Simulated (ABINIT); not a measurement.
CdS (Hawleyite), treated twice.

```
Cd S
1.0
     0.00000    2.91650    2.91650
     2.91650    0.00000    2.91650
     2.91650    2.91650    0.00000
Cd S
1 1
Direct
  0.00000 0.00000 0.00000
  0.25000 0.25000 0.25000
```

The cell and positions come from the Crystallography Open Database and are kept as given unless a step says otherwise.

The first (ABINIT, G0W0 on LDA, norm-conserving files, 4×4×4 mesh, 78 bands, screening to 149.7 eV, Godby-Needs plasmon pole) moved the gap on the mesh from 0.86 eV to 2.02 eV.

**Question.** What gap does the second give (ABINIT, G0W0 on LDA, norm-conserving files, 4×4×4 mesh, 117 bands, screening to 203.5 eV, Godby-Needs plasmon pole)?

2.06 eV, that is +0.05 eV from the first. More bands and a higher cutoff deepen the correlation part, unequally for the two edges.

In the G0W0 run levels were corrected at 3 k points alone, so a gap called «on the mesh» is the least over those, and an edge elsewhere would be missed.

The 4×4×4 mesh is coarse for this cell, which bears on the long-range parts of exchange and screening.

Measured cost of this study's runs, whether or not they are used above (ABINIT, LDA, CdS, 2 atoms, cutoff 47 Ha), all on 4 MPI ranks of Arm Neoverse V2, shared host:

| run | k-mesh | bands | screening cutoff | frequencies | wall time |
| --- | --- | --- | --- | --- | --- |
| SCF | 6×6×6 | – | – | – | 18 s |
| states at fixed density | 4×4×4 | 589 | – | – | 9.5 min |
| screening | 4×4×4 | 78 | 5.5 Ha | plasmon pole | 28 s |
| G0W0 self-energy | 4×4×4 | 78 | 5.5 Ha | plasmon pole | 9.1 s |
| screening | 4×4×4 | 117 | 7.5 Ha | plasmon pole | 53 s |
| G0W0 self-energy | 4×4×4 | 117 | 7.5 Ha | plasmon pole | 26 s |

Each time is that of one step. Some steps read the files of earlier runs, which need not all be listed here.

[Paths, hosts, dates, memory and timing lines, banners, echoed tables and standing remarks are left out of the program output.]

[Logs are printed without paths, hosts, clocks, repeated set-up lines and the standing remarks that a program may print on its own settings, such as how far it seeks lower states.]

[Runs of the session that timed out or met a known fault of the program may be left out.]

[Hosts, paths, dates, database ids (printed as entryN), source tags and the programs' standing remarks are cut or masked in the printed files.]

[G0W0 gaps are taken among the corrected bands and points alone; a level outside them can change the order at an edge.]

[Where the unnamed code stands beside ABINIT at settings called matched, ABINIT's density can come from a denser mesh and the files from another edition; pairs whose starting gaps differed by over 0.03 eV were left out, so agreement reads better than it is.]
